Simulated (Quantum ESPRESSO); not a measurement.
Entries from a set of simulations; values are calculated unless marked as measured.

## InP (F-43m): zone-centre phonons

The structure is cubic, space group F-43m (No. 216). Conventional cell: a = 5.823 Å, b = 5.823 Å, c = 5.823 Å, α = 90.00°, β = 90.00°, γ = 90.00°. Nearest to In lie 4 P at 2.52 Å. Nearest to P lie 4 In at 2.52 Å. Farther neighbours are not listed.

```
CELL_PARAMETERS angstrom
-2.91127 0.00000 2.91127
0.00000 2.91127 2.91127
-2.91127 2.91127 0.00000
ATOMIC_POSITIONS crystal
In 0.00000 0.00000 0.00000
P 0.25000 0.25000 0.25000
```

```yaml
method: DFT LDA, scalar-relativistic, plane waves, PseudoDojo norm-conserving pseudopotentials
program: Quantum ESPRESSO 7.5
settings_of_one_run: cutoff 77 Ry, 12×12×12 k-mesh, fixed occupations, response threshold 1.00e-18, field response on, q point (0, 0, 0)
notes: The database entry behind the starting cell differs from later determinations by our own check (0.1 to 0.3 % short, probably kX units). The field response is not converged in its k mesh. ε∞, the Born charges and what follows from them are probably not converged in the k mesh. These are harmonic frequencies at zero temperature: anharmonic shifts and linewidths and thermal expansion are left out.
space_group_after_relaxation: F-43m
volume_per_atom: 24.7 Å³
gap_on_the_k_mesh: 0.595 eV
highest_optical_zone_centre_mode_no_lo_to_term: 304.2 cm⁻¹
highest_mode_moved_by_the_lo_to_term_probably_not_converged_in_the_k_mesh: 334.1 cm⁻¹
mean_high_frequency_dielectric_constant_probably_not_converged_in_the_k_mesh: 13.2
largest_born_charge_in_size_third_of_the_trace_probably_not_converged_in_the_k_mesh: 2.49 e
mean_static_dielectric_constant_probably_not_converged_in_the_k_mesh: 15.9
imaginary_optical_modes_at_the_zone_centre_no_q_mesh_in_this_session: none
```

At the LDA level the optical modes of InP (F-43m) at the zone centre (no LO-TO term) lie at 304 cm⁻¹. Along the directions run, the highest mode that the macroscopic field moves lies at 334 cm⁻¹.

Measured cost of this study's runs, whether or not they are used above (LDA, InP, 2 atoms), on shared hosts:

| program | run | k-mesh | cutoff | hardware | runs | wall time |
| --- | --- | --- | --- | --- | --- | --- |
| Quantum ESPRESSO's pw.x | SCF | 6×6×6 | 77 Ry | 8 MPI ranks of Arm Neoverse V1 | 1 | 2.5 s |
| Quantum ESPRESSO's pw.x | cell relaxation | 10×10×10 | 92 Ry | 8 MPI ranks of Arm Neoverse V1 | 1 | 33 s |
| Quantum ESPRESSO's pw.x | SCF | 12×12×12 | 77 Ry | 8 MPI ranks of Arm Neoverse V1 | 7 | 10 to 11 s each |
| Quantum ESPRESSO's ph.x | phonons by linear response | 12×12×12 | 77 Ry | 8 MPI ranks of Arm Neoverse V1 | 7 | 3.6 to 4 min each |
| Quantum ESPRESSO's dynmat.x | zone-centre modes, IR and Raman | 12×12×12 | 77 Ry | 1 thread of Arm Neoverse V1 | 8 | 0.45 to 0.46 s each |
| Quantum ESPRESSO's dynmat.x | zone-centre modes, IR and Raman (altered settings) | 12×12×12 | 77 Ry | 1 thread of Arm Neoverse V1 | 1 | 0.45 s |
| Quantum ESPRESSO's pw.x | cell relaxation | 12×12×12 | 92 Ry | 8 MPI ranks of Arm Neoverse V1 | 6 | 42 to 63 s each |

Each time is that of one step. Some steps read the files of earlier runs, which need not all be listed here.

[Host names and launcher messages were left out of these logs when they were recorded.]

[Logs are printed without paths, hosts, clocks, repeated set-up lines and the standing remarks that a program may print on its own settings, such as how far it seeks lower states.]

[Hosts, paths, dates, database ids (printed as entryN), source tags and the programs' standing remarks are cut or masked in the printed files.]
